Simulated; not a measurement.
System: Gd3InTe, space group Pm-3m.

Symmetry: Pm-3m, No. 221, cubic system. The conventional cell has a = 5.604 Å, b = 5.604 Å, c = 5.604 Å, α = 90.00°, β = 90.00°, γ = 90.00°. Nearest to Gd lie 2 Te at 2.80 Å. In has 12 Gd at 3.96 Å nearest. Te has 6 Gd at 2.80 Å nearest. invented: Eu3InO (Pm-3m) with Te for O, Gd for Eu. Farther neighbours and most contacts between anions are not listed.

```xyz
5
Lattice="5.6045 0.0000 0.0000 0.0000 5.6045 0.0000 0.0000 0.0000 5.6045" Properties=species:S:1:pos:R:3 pbc="T T T"
Gd    0.0000    2.8022    2.8022
Gd    2.8022    2.8022    0.0000
Gd    2.8022    0.0000    2.8022
In    0.0000    0.0000    0.0000
Te    2.8022    2.8022    2.8022
```

Method: PBEsol with U = 6 eV on Gd f; plane-wave spin-polarised DFT, collinear, default PAW files, self-consistent single point. Settings: cutoff 420 eV, 8×8×8 k-mesh, Fermi-Dirac occupations, smearing width 0.1 eV, initial order ferro +++, supercell matrix ([1, 0, 0], [0, 1, 0], [0, 0, 1]), starting moments 7 7 7 0 0 μB. The run is spin-polarised. Functional: PBEsol with U = 6 eV on Gd f. The 4f shell is half filled, so it carries no orbital moment to first order.

Question: Predict the site moment.

By Hund's rule a half-filled 4f shell holds seven parallel spins, so Gd carries about 7 μB. The site moments add up to 21.16 μB, near the cell's 21.98 μB; the rest lies between the atoms. Symmetry leaves 3 kinds of site among the 5 atoms, and equivalent atoms carry values of equal size. Of the site moment by atom, the largest in size is 7.11 μB, on Gd1.

Site moment by atom:

| atom | site moment (μB) |
| --- | --- |
| Gd1 | 7.11 |
| Gd2 | 7.11 |
| Gd3 | 7.11 |
| In4 | -0.13 |
| Te5 | -0.04 |

Run time: 64 s on 2 threads of Arm Neoverse V2, shared host (SCF, PBEsol+U, spin-polarised, Gd3InTe, 5 atoms, k-mesh 8×8×8, cutoff 420 eV).

[Logs and program files are shortened in this print: banners, set-up blocks, solver, clock and traceback lines can be left out without a mark of their own.]

[Logs are printed without paths, hosts, clocks, repeated set-up lines and the standing remarks that a program may print on its own settings, such as how far it seeks lower states.]

[Hosts, paths, dates, database ids (printed as entryN), source tags and the programs' standing remarks are cut or masked in the printed files.]

[Where a cell is said to come from a database of computed structures, the database is the Materials Project.]
